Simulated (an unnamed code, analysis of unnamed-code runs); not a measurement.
# V_O (F centre) (0) in a 72-atom cell of SiO2 (P3_121), part 2 of 2

Aim: the structure, spin and electronic states of V_O (F centre) in SiO2 (P3_121) with charge 0. The model is a cell of 72 host atoms with 1 O taken out.

unnamed code; plane-wave PAW DFT, LDA; relaxation and single points of a defect supercell.

So far. Step 2 (Relaxation, LDA): Among the atoms that came to bonding distance: Si12–Si27 2.41 Å (from 3.04).

## (3) Single point on the relaxed structure

Level of this step: plane-wave PAW DFT, LDA; single point of a neutral defect supercell on the structure relaxed with LDA (unnamed code).

This run also reports how far each state near the gap is spread.

q0.point/input.yaml

```yaml
crystal:
  checkpoint: "../q0.relax_smeared.run"
  host: checkpoint
basis:
  ecutwfc: 420
  xc_grid: 2
hamiltonian:
  xc: lda
kpoints:
  mp_grid: { grid: [1, 1, 1] }
scf:
  occupations: { method: fermi_dirac, width: 0.01 }
  max_iter: 100
output:
  forces: true
  eigenvalues: true
  charged_corrections:
    epsilon: [2.48, 2.48, 2.52]
    static_epsilon: [4.62, 4.62, 4.84]
    defect_position: [0.294377, 0.432302, 0.556176]
  eigenstates: { localisation: true }
  populations: true
  band_densities: [{ bands: [v1, v1] }, { bands: [c1, c1] }]
  write_density: true
  write_potential: true
  volumetric_format: npy
  elf: true
checkpoint:
  write: "../q0.point.run"
  compress: false
  write_wavefunctions: false
  write_every: 100000
```

The run is started by

```console
$ dft run input.yaml --threads 8 --pin off --max-ram 14131MiB --backend cpu --events-out ev --progress --plain --runs-dir out
```

Numbers of over 12 decimals in the logs are rounded to 6 here.

Log:

```text
[...]
crystal.checkpoint: the structure is that of <dir>, a `relax` run, at its step 8: its result, under lda at a charge of 0 e; 71 atoms read, 0 with a starting moment; no density is read with it (checkpoint.read); crystal.structure_sha256 for this input is
[...]
Crystal: 71 atoms, lattice volume = 881.028 Å³
Basis set: ecut = 420 eV, 17231 PW (Γ), exchange–correlation on 144×144×144 points (8 copies of the dense FFT grid, shifted against one another)
Bands: 260, of which v1, the nominal top of the filled ones, is band 189 counted from 1 (188 counted from 0)
Symmetry: 1 space group operations
[...]
k-points: 1
[...]
SCF iter   1: F=—  HF=-40787.676731 eV  |F-HF|=—  |Δ(HF+E_count)|=         —  Δρ=1.40e-2  dr2=1.55e0  ethr=1.77e-3  ⟨swp⟩=6.0  Hψ=1256  notcnv=0  defer=41
[...]
SCF iter   9: F=-40787.217481 eV  HF=-40787.217481 eV  |F-HF|=2.91e-10  |Δ(HF+E_count)|=   1.01e-8  Δρ=7.04e-7  dr2=5.47e-9  ethr=2.65e-11  ⟨swp⟩=8.0  Hψ=1485  notcnv=0
SCF 1 converged in 9 iterations: F = -40787.217481 eV  dr2 = 5.47e-9
[...]
SCF converged after 9 iterations
Free energy (F): -40787.217481 eV
[...]
Internal energy: -40787.217481 eV  (E = F + TS)
E sigma→0 (E₀):  -40787.217481 eV
Fermi energy:    5.583513 eV
[...]
--- Forces (eV/Å), atoms counted from 1 ---
  atom   1  Si    -0.00118785     0.00102696     0.00111490
  atom   2  Si     0.00050183     0.00000838     0.00041684
  [... 3 atoms left out ...]
  atom   6  O     -0.00123448     0.00039414     0.00097636
  atom   7  O     -0.00136980     0.00060228    -0.00044535
  [... 4 atoms left out ...]
  atom  12  Si     0.00425024    -0.00354138    -0.00187251
  atom  13  O     -0.00087708    -0.00044569    -0.00071966
  [... 3 atoms left out ...]
  atom  17  O      0.00083375     0.00055458    -0.00106409
  [... 4 atoms left out ...]
  atom  22  O     -0.00049584     0.00007741     0.00029677
  [... 4 atoms left out ...]
  atom  27  Si    -0.00374898     0.00445661     0.00226900
  [... 1 atom left out ...]
  atom  29  Si     0.00033402     0.00068283    -0.00060662
  atom  30  O      0.00072599    -0.00205659     0.00007666
  atom  31  O      0.00059620     0.00003772     0.00103847
  [... 40 atoms left out ...]
  max |Σ_I F_I| component: 4.83e-6 eV/Å
--- Band table (eV) ---
[...]
--- Löwdin populations: 71 sites ---
  site symbol       q [e]
     0     Si      2.2492
     1     Si      2.2522
  [... 3 atoms left out ...]
     5      O      6.7570
     6      O      6.7582
  [... 4 atoms left out ...]
    11     Si      2.6622
    12      O      6.7616
  [... 3 atoms left out ...]
    16      O      6.7599
  [... 4 atoms left out ...]
    21      O      6.7664
  [... 4 atoms left out ...]
    26     Si      2.6406
  [... 1 atom left out ...]
    28     Si      2.2525
    29      O      6.7605
    30      O      6.7544
  [... 40 atoms left out ...]
  spilling = 0.013863 (of n_electrons = 378.000000)
--- Band densities, each state counted as filled ---
  window                                       electrons  max residual (eV)  cut levels
  bands: [v1, v1]                               2.000000             3.2e-9           0
  bands: [c1, c1]                               2.000000             2.3e-4           0
```

Run time: 4.9 s. Hardware: 8 threads of Arm Neoverse V2, shared host; peak memory 0.94 GiB.

Reading the cycles: dr2 is the Hartree energy of the density residual (eV), the measure of convergence; HF is the Harris–Foulkes estimate of the energy, which meets the free energy F at convergence.

From eigenstates.tsv, first k-point; energies on the run's zero. The participation number counts the atoms that a state is spread over, of 71; bands count from 0.

```tsv
spin	band	energy (eV)	occupation	participation	largest share on	share
both	183	2.240	2.00	25.7	O7	0.07
both	184	2.265	2.00	23.2	O59	0.09
both	185	2.331	2.00	36.6	O69	0.05
both	186	2.357	2.00	28.6	O21	0.06
both	187	2.379	2.00	30.1	O23	0.08
both	188	2.860	2.00	8.5	Si12	0.20
both	189	8.307	0.00	66.3	O26	0.02
both	190	9.143	0.00	8.5	Si27	0.22
both	191	9.195	0.00	8.9	Si27	0.21
both	192	9.924	0.00	14.7	Si12	0.16
both	193	10.207	0.00	54.2	O53	0.04
```

Under LDA at the zone centre alone, the highest filled state is spread over 9 of 71 atoms, and the lowest empty one, 5.45 eV above it, is spread over 66 of 71 atoms.

Valence electrons by atom (Löwdin), nearest atoms first, with the excess over far atoms of the same element, which can also hold differences between inequivalent host sites (the log counts sites from 0):

```tsv
atom	distance from the centre (Å)	electrons	excess
Si27	1.24	2.641	0.392
Si12	1.42	2.662	0.413
O30	2.09	6.760	-0.005
O6	2.42	6.757	-0.008
O31	2.44	6.754	-0.011
O7	2.45	6.758	-0.007
O17	2.54	6.760	-0.005
O13	2.70	6.762	-0.003
```

Smooth density of the highest filled band in the bc plane at fractional x = 0.294, through the centre, with atoms of Si and O within 0.45 Å of it.

Ten steps, logarithmic in the rise over the least value, from '_' (0.00 Å⁻³) to '@' (0.29 Å⁻³), each cell a mean:
```
______________________________________________________
______________________________________________________
______________________________________________________
__________________________........____________________
__________________________..::::::..__________________
____________________________........__________________
________________..::::::__....________________________
______..::--..__--++****==::..______....______________
__..__..++++--::++##%%@@%%++::....__::::..____________
......__==++----##@@@@@@@@##--::++--::--::..__..::..__
......__..::..--##@@@@@@%%**--::++++..::::..____::::__
____________..::==##%%%%**++::..----..________________
______________..::==++++==::..____..__________________
____________________..::....__________________________
______________________________________________________
__....________________________________________________
__----..______________________________________________
__....________________________________________________
______________________________________________________
______________________________________________________
______________________________________________________
__________________________________________________..__
______________________....________________________..__
______________________________________________________
```
Columns run along b (9.7 Å), rows up along c (10.7 Å). Atoms in or near the plane, at fractional coordinates: Si at (0.26, 0.00), O at (0.43, 0.06), Si at (0.28, 0.52), Si at (0.76, 0.00), O at (0.93, 0.06), Si at (0.47, 0.65), Si at (0.76, 0.49), O at (0.90, 0.57).

Smooth density of the lowest empty band in the bc plane at fractional x = 0.294, through the centre, with atoms of Si and O within 0.45 Å of it.

Ten steps, logarithmic in the rise over the least value, from '_' (0.01 × 1e-2 Å⁻³) to '@' (2.99 × 1e-2 Å⁻³), each cell a mean:
```
====++++++++====++++==::::--====++======--==****==::::
====++++========++**++========++++====----++****++++==
==================++++================----==++++++++==
....::==================----::--============++++++==::
--==::--==++========----::____..--==++++++++++++==--__
--==::--========----::::____....::==++++++++++++++==..
....::--====----::..________..::--======++++++++++++==
------::::::::..__..::::....::----------==========++==
----::....______::==++**==::----........----::..--::::
..::....::____..++**##**++........====....::..**%%##--
..::::....::::..==****++--__......----__..::..**%%##--
----==--====--::::--==::__..::--::::::::::::::::----..
==============--::..__..::--======++++==--==++++==----
====++++====--------------====++++++++++==++++++++++==
==--========----------==========++++++======++++++++==
......--================--::..::--==++========++++==--
--++==..--==++==========::__::--..--==++++++++++++==..
--**++..--==++++++++++==--..----..--==++++++++++++++::
--::::::--====++++++++++++--..::--========++++++****++
++++++==--::--==++++++++++++==++++--::::--==++++++****
++**++--..__::====--::::::--++**==::::..::====::::----
::++++::....::====::++%%##--==++--::::..--==--==%%@@**
..====--::::==++==::##@@%%++::====::::--==++--++@@@@##
..============--------**++::::================--++**==
```
Columns run along b (9.7 Å), rows up along c (10.7 Å). Atoms in or near the plane, at fractional coordinates: Si at (0.26, 0.00), O at (0.43, 0.06), Si at (0.28, 0.52), Si at (0.76, 0.00), O at (0.93, 0.06), Si at (0.47, 0.65), Si at (0.76, 0.49), O at (0.90, 0.57).

Electrostatic potential energy in the bc plane at fractional x = 0.294, through the centre, with atoms of Si and O within 0.45 Å of it. With pseudopotentials it is smooth inside the atoms' cores, unlike the true potential.

Ten even steps from '_' (-47 eV) to '@' (10 eV), each cell a mean:
```
@@@@@@@@%%##::____==%%@@@@@@@@@@@@@@%%==____::**%%@@@@
@@@@@@@@@@%%##++**##%%@@@@@@@@@@@@@@%%##**++**%%@@@@@@
@@@@@@@@@@@@@@%%@@@@@@@@@@@@@@@@@@@@@@@@@@%%@@@@@@@@@@
@@@@@@@@@@@@@@@@@@@@@@@@@@@@@@@@@@@@@@@@@@@@@@@@@@@@@@
##**%%@@@@@@@@@@@@@@@@@@@@@@@@@@@@@@@@@@@@@@@@@@@@@@@@
++++%%@@@@@@@@@@@@@@@@@@%%####%%@@@@@@@@@@@@@@@@@@@@%%
==++##%%@@@@@@@@@@@@@@%%##++**%%@@@@@@@@@@@@@@@@@@%%**
....++%%@@@@@@@@@@@@%%**::..::**%%@@@@@@@@@@@@@@@@##==
::--**%%##%%@@@@@@@@%%**::__..++%%%%@@@@@@@@@@%%##**++
####%%%%######****##%%%%++==++##**++##%%%%%%%%==....++
@@@@@@@@%%%%==..__--##%%%%%%%%%%##******----++--__..**
@@@@@@@@@@##--____..**%%@@@@@@@@@@%%##::____::**++##@@
@@@@@@@@@@%%++::..==##@@@@@@@@@@@@@@##::____::##@@@@@@
@@@@@@@@@@@@%%####%%%%@@@@@@@@@@@@@@%%**====**%%@@@@@@
@@@@@@@@@@@@@@@@@@@@@@@@@@@@@@@@@@@@@@%%%%%%@@@@@@@@@@
@@@@@@@@@@@@@@@@@@@@@@@@@@@@@@@@@@@@@@@@@@@@@@@@@@@@@@
**==**@@@@@@@@@@@@@@@@@@@@%%####@@@@@@@@@@@@@@@@@@@@@@
**==**%%@@@@@@@@@@@@@@@@@@##++**%%@@@@@@@@@@@@@@@@@@%%
++==**%%@@@@@@@@@@@@@@@@##++==++##@@@@@@@@@@@@@@@@%%##
....==%%@@@@@@@@@@@@@@%%**::__::**%%@@@@@@@@@@@@@@%%++
--::++%%%%@@@@@@@@@@@@%%**==::--##%%%%@@@@@@@@@@%%##++
**##%%%%%%%%%%##%%%%++::::++**##%%%%%%%%%%%%%%##--..--
%%@@@@@@@@##++::--++::__..++%%@@@@@@%%**--::====..__--
@@@@@@@@%%**..____--++--++%%@@@@@@@@##--____..++++==##
```
Columns run along b (9.7 Å; values clipped at the 3rd and 97th percentile), rows up along c (10.7 Å). Atoms in or near the plane, at fractional coordinates: Si at (0.26, 0.00), O at (0.43, 0.06), Si at (0.28, 0.52), Si at (0.76, 0.00), O at (0.93, 0.06), Si at (0.47, 0.65), Si at (0.76, 0.49), O at (0.90, 0.57).

From the caveats of place-levels on the LDA run of this state at the zone centre alone, each cut to its opening words:

- charge 0: its only k-point is the zone centre, where a defect's energies can be off by tenths of an eV or more
- charge 0: its displacements don't fall off away from the defect: farther atoms stand 0.056 Å off the host's places

## (4) Results

```json
{
 "charge": "0",
 "total moment": "none, the run has no spin polarisation",
 "energy gained in the first finished relaxation of this state as set up": "3.65 eV, from the randomly displaced start",
 "largest displacement from the ideal sites": "0.57 Å",
 "atoms nearest to the centre": "Si 1.24, Si 1.42, O 2.09, O 2.42, O 2.44, O 2.45 Å",
 "highest filled state at the first k-point": "spread over 9 of 71 atoms",
 "lowest empty state at the first k-point": "5.45 eV above it, spread over 66 of 71 atoms"
}
```

**Reading.** At charge 0 the cell relaxes by 3.65 eV from its start (a figure that depends in part on that start) in its first finished relaxation; after the last one (LDA) atoms stand up to 0.57 Å from the ideal sites; at the first k-point the highest filled state is spread over 9 of 71 atoms and the lowest empty one lies 5.45 eV above it. place-levels (LDA) holds charge 0 at 0 μB, and puts (+1/0) at 0.35 eV (no change of the lowest state) above the valence top, with a gap of 5.82 eV. The energy fell by 3.649 eV from the randomly displaced start; against the sites as typed, O30 ends farthest off, by 0.57 Å, once the mean shift is taken out. What this leaves open: sampling at the zone centre alone can move energies of charged and open-shell states by tenths of an eV or more in cells of this size; LDA makes the gap too small and tends to spread out bound carriers.

[Logs are printed without paths, hosts, clocks, repeated set-up lines and the standing remarks that a program may print on its own settings, such as how far it seeks lower states.]

[Hosts, paths, dates, database ids (printed as entryN), source tags and the programs' standing remarks are cut or masked in the printed files.]

[A defect's name tells the site on which it was built; relaxed atoms can leave that site.]

[For some hosts the program warned that the k-mesh of the response run may be too coarse for force constants and the static dielectric constant; such warnings are not shown here.]
